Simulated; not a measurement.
**HgSe: intrinsic spin Hall effect**

Aim: the intrinsic spin Hall conductivity of HgSe and its change with filling.

Program: an electronic-structure code. Level of theory: LDA, plane waves, spinors with spin–orbit coupling; Wannier interpolation. Results are calculated unless marked as measured.

### Step 1. Set-up

It takes space group F-43m (No. 216, cubic). Conventional cell: a = 6.078 Å, b = 6.078 Å, c = 6.078 Å, α = 90.00°, β = 90.00°, γ = 90.00°. Nearest to Hg lie 4 Se at 2.63 Å. Se has 4 Hg at 2.63 Å nearest. Farther neighbours and most contacts between anions are not listed.

The cell is taken from the Crystallography Open Database. 

### Step 2. SCF on spinors

Without spin–orbit coupling the spin Hall conductivity of a non-magnetic crystal vanishes, so the run uses two-component states. It also sets the energy scale for the windows of the Wannier step. A path through the zone is solved too, as a test for the model.

input.yaml reads:

```yaml
crystal:
  lattice:
    - [0.0, 3.039, 3.039]
    - [3.039, 0.0, 3.039]
    - [3.039, 3.039, 0.0]
  atoms:
    - { symbol: Hg, position: [0.0, 0.0, 0.0] }
    - { symbol: Se, position: [0.25, 0.25, 0.25] }
kpoints:
  mp_grid: { grid: [6, 6, 6] }
  band_path:
    path:
      - [0.0, 0.0, 0.0]
      - [-0.5, -0.5, 0.0]
      - [-0.375, -0.375, 0.25]
      - [-0.375, 0.0, 0.375]
      - [0.0, 0.0, 0.0]
      - [0.0, 0.0, 0.5]
    npoints: 15
scf:
  occupations: { method: fermi_dirac, width: 0.05 }
  n_extra_bands: 4
  max_iter: 120
hamiltonian:
  xc: lda
magnetization:
  noncollinear: true
  spin_orbit: true
output:
  write_bands: true
  eigenvalues: true
checkpoint:
  write: ck
```

On the command line:

```
dft run input.yaml --threads 2 --pin off --max-ram 5120MiB --backend cpu --events-out ev --progress --plain --runs-dir out
```

Numbers of over 12 decimals in the logs are rounded to 6 here.

What it wrote:

```text
scf.n_extra_bands = 4 over 36 filled bands (N_el = 36.0): the run solves 40 bands
Engine: dft, aarch64-unknown-linux-gnu
Pseudopotentials: kind: paw_fr
Pseudopotential: Hg, paw_fr, valence charge 20, recommended cutoff 420 eV (normal), Hg.paw#standard-fr
Pseudopotential: Se, paw_fr, valence charge 16, recommended cutoff 420 eV (normal), Se.paw#standard-fr
Functional definition: SPW92
  exchange = slater_x
  correlation = pw_c
non-collinear run that drives no moment, with spin-orbit: no starting moment large enough to seed its density (crystal.atoms[].spin), no starting occupations that ask for one, no magnetisation constraint and no magnetic field, so the semilocal B_xc is pinned to zero
Crystal: 2 atoms, lattice volume = 56.133 Å³
Basis set: ecut = 420 eV, 1067 PW (Γ)
Bands: 40, of which v1, the nominal top of the filled ones, is band 36 counted from 1 (35 counted from 0)
Symmetry: 24 space group operations + 24 with time reversal
Magnetic group: BNS 216.75 (UNI 1577), of the structure as read, at distance tolerance 3.8e-5 Å
k-points: 16 of 216 (time reversal used)
Projection manifold: j_resolved (fully-relativistic pseudo-atomic orbitals)
Non-local potential: Hg, projectors of the file, l = 0: 3, l = 1: 4, l = 2: 4, l = 3: 2
Non-local potential: Se, projectors of the file, l = 0: 2, l = 1: 4, l = 2: 6, l = 3: 2
PAW form: soft (Blöchl's): semilocal exchange-correlation on the pseudo side does not see the compensation charge
PAW frozen core: Hg, regenerated for the run's functional, and the local potential with it (the file was generated under x = pbe(κ = 0.804, μ = 0.219515), c = pbe(β = 0.066725))
PAW frozen core: Se, regenerated for the run's functional, and the local potential with it (the file was generated under x = pbe(κ = 0.804, μ = 0.219515), c = pbe(β = 0.066725))
PAW one-centre angular grid: Hg, 590 points (default); XC on 64 Gauss nodes
PAW one-centre angular grid: Se, 590 points (default); XC on 64 Gauss nodes
Initial density: superposition of atomic densities (chi_scale 0.1, normalization cell, long waves kept (reshape's long-wave potential 0.00 eV rms))
Initial wavefunctions: pseudopotential atomic-orbital guess
Functional: x = slater, c = lda
SCF iter   1: F=—  HF=-18945.438255 eV  |F-HF|=—  |Δ(HF+E_count)|=         —  Δρ=2.79e-2  dr2=3.88e-1  dr2_m=0.00e0 (ungated)  ethr=3.10e-3  |M|=0.00e0 ∫|m|=0.00e0 μB  |m|>n=0.0e0 m-floor=0.0e0 τ_xc=0.0e0  β_m=0.30  ⟨swp⟩=7.5  Hψ=2923  notcnv=0
preconditioner: auto → none  [insulator: Δε(μ)=0.559 eV  Ē_g=9.684 eV  σ=0.050 eV  W_gap=0.53  n_scr=14 (ndim 8)  ℏωp=21.0 eV  f_vac=0.177  D(μ)=0.10/eV (n_scr^D=0)  ε∞_Penn≈5.7]
SCF iter   2: F=—  HF=-18945.309679 eV  |F-HF|=—  |Δ(HF+E_count)|=   1.29e-1  Δρ=1.60e-2  dr2=7.55e-2  dr2_m=0.00e0 (ungated)  ethr=1.08e-3  |M|=0.00e0 ∫|m|=0.00e0 μB  |m|>n=0.0e0 m-floor=0.0e0 τ_xc=0.0e0  β_m=0.39  ⟨swp⟩=2.9  Hψ=1055  notcnv=0
SCF iter   3: F=—  HF=-18945.284639 eV  |F-HF|=—  |Δ(HF+E_count)|=   2.50e-2  Δρ=7.44e-3  dr2=1.45e-2  dr2_m=0.00e0 (ungated)  ethr=2.10e-4  |M|=0.00e0 ∫|m|=0.00e0 μB  |m|>n=0.0e0 m-floor=0.0e0 τ_xc=0.0e0  β_m=0.55  ⟨swp⟩=2.1  Hψ=804  notcnv=0
SCF iter   4: F=—  HF=-18945.279860 eV  |F-HF|=—  |Δ(HF+E_count)|=   4.78e-3  Δρ=4.54e-4  dr2=4.29e-5  dr2_m=0.00e0 (ungated)  ethr=4.03e-5  |M|=0.00e0 ∫|m|=0.00e0 μB  |m|>n=0.0e0 m-floor=0.0e0 τ_xc=0.0e0  β_m=0.64  ⟨swp⟩=2.4  Hψ=1023  notcnv=0
SCF iter   5: F=—  HF=-18945.279847 eV  |F-HF|=—  |Δ(HF+E_count)|=   1.26e-5  Δρ=7.88e-5  dr2=1.71e-6  dr2_m=0.00e0 (ungated)  ethr=1.19e-7  |M|=0.00e0 ∫|m|=0.00e0 μB  |m|>n=0.0e0 m-floor=0.0e0 τ_xc=0.0e0  β_m=0.67  ⟨swp⟩=2.0  Hψ=1123  notcnv=0
SCF iter   6: F=—  HF=-18945.279848 eV  |F-HF|=—  |Δ(HF+E_count)|=   6.92e-7  Δρ=1.31e-5  dr2=7.45e-8  dr2_m=0.00e0 (ungated)  ethr=2.78e-10  |M|=0.00e0 ∫|m|=0.00e0 μB  |m|>n=0.0e0 m-floor=0.0e0 τ_xc=0.0e0  β_m=0.64  ⟨swp⟩=4.9  Hψ=2319  notcnv=0
SCF iter   7: F=-18945.279848 eV  HF=-18945.279848 eV  |F-HF|=8.37e-9  |Δ(HF+E_count)|=   5.02e-8  Δρ=5.80e-6  dr2=1.03e-8  dr2_m=0.00e0 (ungated)  ethr=2.07e-10  |M|=0.00e0 ∫|m|=0.00e0 μB  |m|>n=0.0e0 m-floor=0.0e0 τ_xc=0.0e0  ⟨swp⟩=3.2  Hψ=1496  notcnv=0
SCF 1 converged in 7 iterations: F = -18945.279848 eV  dr2 = 1.03e-8
  greatest PAW one-centre occupation: 1.000 electrons in one spin orbital (limit 2), on the Hg atom at site 0 (counted from 0), in its partial waves of l = 0
NSCF: frozen V_eff on 76 k-points
SCF converged after 7 iterations
Magnetization: |M| = 0.0000 μB,  M = (+0.0000, +0.0000, +0.0000) μB
Absolute magnetization: 0.0000 μB (∫|m|)
  site 0: m = (+0.0000, +0.0000, +0.0000) μB, |m| = 0.0000 μB  (R = 1.09 Å)
  site 1: m = (+0.0000, +0.0000, +0.0000) μB, |m| = 0.0000 μB  (R = 1.09 Å)
Free energy (F): -18945.279848 eV
Harris-Foulkes:  -18945.279848 eV  (|F-HF|=8.37e-9)
Internal energy: -18945.279033 eV  (E = F + TS)
E sigma→0 (E₀):  -18945.279441 eV
Entropy (-TS):   -0.000815 eV (-0.407 meV/atom)
Fermi energy:    8.665530 eV
--- Per-component energies (eV) ---
  E_band       = -891.930347
  E_kinetic    = 722.990619
  E_local      = -5783.269818  (includes V_loc(G=0)·N_el)
  E_nonlocal   = -523.079974
  E_hartree    = 2639.250372
  E_xc         = -322.439698
  E_vxc        = -360.401505  (∫ρ·V_xc dr)
  E_paw        = -11510.773950  (= ΣΔE_a)
  E_vpaw       = -226.662448  (= ΣTr[D̂ρ^β])
  E_aug_tail   = 0.000203  (compensation charges beyond the density's cutoff)
  E_ewald      = -4170.766268
  E_core_change = 2.809481  (= ΣΔE_core)
  E_smearing   = -0.000815  (= −TS)
  E_closure    = 0.000000  (closes the sum)
  Σ components = -18945.279848   (vs F -18945.279848, Δ=0.00e0)
--- Band table (eV; the first three rows and the last of 16) ---
  k-point 0: bands = [... 32 lower, 8.4135, 8.4135, 8.6588, 8.6588, 8.6588, 8.6588, 12.9152, 12.9152]
  k-point 1: bands = [... 32 lower, 8.1978, 8.1978, 8.3312, 8.4511, 9.2660, 9.2660, 13.1454, 13.1454]
  k-point 2: bands = [... 32 lower, 7.6988, 7.6988, 7.8438, 7.9631, 9.5264, 9.5264, 14.0477, 14.0477]
  k-point 15: bands = [... 32 lower, 5.7119, 5.9733, 6.0843, 6.2032, 11.7966, 11.9522, 12.4735, 12.6621]
```

It took 12 s on 2 threads of Arm Neoverse V2, shared host; peak memory 0.48 GiB; 23 s of CPU time.

In the SCF lines HF is the Harris–Foulkes energy and dr2 the Hartree energy of the density residual, in eV; the loop may stop once dr2 is under the threshold and the program's other checks hold. Hψ counts applications of the Hamiltonian.

Read from the output:

| Property | Result |
| --- | --- |
| Fermi energy | 8.666 eV |

The electronic bands at the labelled points (eV, zero at the Fermi level; # counts the bands kept):

| point | #7 | #8 | #9 | #10 | #11 | #12 | #13 | #14 |
| --- | --- | --- | --- | --- | --- | --- | --- | --- |
| Γ | -0.25 | -0.25 | -0.01 | -0.01 | -0.01 | -0.01 | 4.25 | 4.25 |
| 0.53 of the way | -1.55 | -1.55 | -1.48 | -1.48 | 2.19 | 2.19 | 3.16 | 3.16 |
| X | -2.47 | -2.47 | -2.45 | -2.45 | 2.60 | 2.60 | 2.68 | 2.68 |
| 0.47 of the way | -2.78 | -2.60 | -2.38 | -2.33 | 2.62 | 2.67 | 3.07 | 3.17 |
| U | -3.15 | -2.95 | -2.07 | -1.98 | 2.67 | 2.74 | 4.21 | 4.22 |
| 0.47 of the way | -3.06 | -2.85 | -2.27 | -2.07 | 3.10 | 3.23 | 4.79 | 4.93 |
| K | -3.15 | -2.95 | -2.07 | -1.98 | 2.67 | 2.74 | 4.21 | 4.22 |
| 0.47 of the way | -2.05 | -1.93 | -0.80 | -0.67 | 1.82 | 1.84 | 4.71 | 5.16 |
| Γ | -0.25 | -0.25 | -0.01 | -0.01 | -0.01 | -0.01 | 4.25 | 4.25 |
| 0.53 of the way | -0.78 | -0.78 | -0.64 | -0.51 | 0.83 | 0.83 | 4.97 | 4.97 |
| L | -1.20 | -1.20 | -0.99 | -0.99 | 0.84 | 0.84 | 5.65 | 5.65 |

The run, held to time reversal, converged; its Fermi energy lies at 8.67 eV on this program's zero.

### Step 3. Wannier functions

Hall sums need up to millions of k-points, far too many to solve directly. Wannier functions carry the Hamiltonian from a coarse mesh to any point. States in the frozen window are kept exactly on the mesh, and the wide outer window gives the s and p orbitals states to project on.

Trial orbitals: Hg 6s, Hg 5d, Se 4s and Se 4p (20 spinor functions). The windows are counted from the Fermi energy of the run before: outer to 10.0 eV above it, frozen to -0.4 eV.

input.yaml, the sections that differ from step 2:

```yaml
kpoints:
  mp_grid: { grid: [6, 6, 6] }
checkpoint:
  read: ck
output:
  wannier:
    kmesh: [4, 4, 4]
    projections:
      - { species: Hg, l: s, shell: 6 }
      - { species: Hg, l: d, shell: 5 }
      - { species: Se, l: s, shell: 4 }
      - { species: Se, l: p, shell: 4 }
    seedname: w
    disentanglement: { window: [-5.14, 18.67], frozen_window: [-5.14, 8.31] }
# crystal, scf, hamiltonian, magnetization: as in step 2
```

What it wrote:

```text
[...]
Crystal: 2 atoms, lattice volume = 56.133 Å³
Basis set: ecut = 420 eV, 1067 PW (Γ)
Bands: 40, of which v1, the nominal top of the filled ones, is band 36 counted from 1 (35 counted from 0)
[... 1 set-up line left out ...]
[...]
k-points: 16 of 216 (time reversal used)
Projection manifold: j_resolved (fully-relativistic pseudo-atomic orbitals)
[...]
Stability of the state it starts from, as read at its close in the noncollinear treatment: not read negative (Ritz values of 1 − χ₀K, real part plus size of imaginary part, from 0.98 to 1.1, by its mixing steps under the symmetry group of the SCF that read it)
[...]
iter 1 solved again at ethr=1.84e-7 eV; its pass at ethr=3.10e-3 eV (dr2=6.63e-5 eV) is discarded
SCF iter   1: F=—  HF=-18945.279848 eV  |F-HF|=—  |Δ(HF+E_count)|=         —  Δρ=5.74e-6  dr2=1.00e-8  dr2_m=0.00e0 (ungated)  ethr=1.84e-7  |M|=0.00e0 ∫|m|=0.00e0 μB  |m|>n=0.0e0 m-floor=0.0e0 τ_xc=0.0e0  β_m=0.30  ⟨swp⟩=3.0  Hψ=4525  notcnv=0
eigensolver tolerance schedule: the retry pair's looser diagonalisation over-reported the residual by 6596.33 of it (diagonalisation noise at 0.64 of the residual, at the tolerance the schedule requests for it); recorded, not acted on — ethr = c·dr2/N_el stays at c = 1.0e-1
[...]
SCF iter   2: F=-18945.279848 eV  HF=-18945.279848 eV  |F-HF|=1.89e-9  |Δ(HF+E_count)|=   2.61e-8  Δρ=3.44e-6  dr2=2.90e-9  dr2_m=0.00e0 (ungated)  ethr=2.79e-11  |M|=0.00e0 ∫|m|=0.00e0 μB  |m|>n=0.0e0 m-floor=0.0e0 τ_xc=0.0e0  ⟨swp⟩=5.1  Hψ=2133  notcnv=0
SCF 1 converged in 2 iterations: F = -18945.279848 eV  dr2 = 2.90e-9
[...]
NSCF: frozen V_eff on 10 k-points
the Wannier pass solved 10 of the 64 points of its mesh, and has the states at the others by symmetry: states obtained by the crystal's operations at points that were solved too leave a residual of 6.17e-13 eV (read by the count's bands and the next), within 5.56e-6 eV
[...]
SCF converged after 2 iterations
Magnetization: |M| = 0.0000 μB,  M = (+0.0000, +0.0000, +0.0000) μB
Absolute magnetization: 0.0000 μB (∫|m|)
  site 0: m = (+0.0000, +0.0000, +0.0000) μB, |m| = 0.0000 μB  (R = 1.09 Å)
  site 1: m = (+0.0000, +0.0000, +0.0000) μB, |m| = 0.0000 μB  (R = 1.09 Å)
Free energy (F): -18945.279848 eV
[...]
Internal energy: -18945.279033 eV  (E = F + TS)
E sigma→0 (E₀):  -18945.279441 eV
Entropy (-TS):   -0.000815 eV (-0.407 meV/atom)
Fermi energy:    8.665556 eV
[...]
--- Band table (eV; the first three rows and the last of 16) ---
  k-point 0: bands = [... 32 lower, 8.4136, 8.4136, 8.6589, 8.6589, 8.6589, 8.6589, 12.9152, 12.9152]
  k-point 1: bands = [... 32 lower, 8.1979, 8.1979, 8.3312, 8.4511, 9.2660, 9.2660, 13.1454, 13.1454]
  k-point 2: bands = [... 32 lower, 7.6989, 7.6989, 7.8438, 7.9631, 9.5264, 9.5264, 14.0477, 14.0477]
  k-point 15: bands = [... 32 lower, 5.7119, 5.9734, 6.0844, 6.2033, 11.7966, 11.9523, 12.4736, 12.6621]
```

Elapsed: 9.6 s, on 2 threads; peak memory 0.5 GiB; 18 s of CPU time.

The run wrote the overlaps, projections and energies for the next step.

### Step 4. Summary of results

- Hall conductivities: none obtained

What this shows: No Hall value is taken from this chain: it ended before the sums over the zone.

[Logs and program files are shortened in this print: banners, set-up blocks, solver, clock and traceback lines can be left out without a mark of their own.]

[Logs are printed without paths, hosts, clocks, repeated set-up lines and the standing remarks that a program may print on its own settings, such as how far it seeks lower states.]

[Hosts, paths, dates, database ids (printed as entryN), source tags and the programs' standing remarks are cut or masked in the printed files.]

[Where a cell is said to come from a database of computed structures, the database is the Materials Project.]

[Lattice constants of own cells that a recipe calls measured were typed without a cited source.]
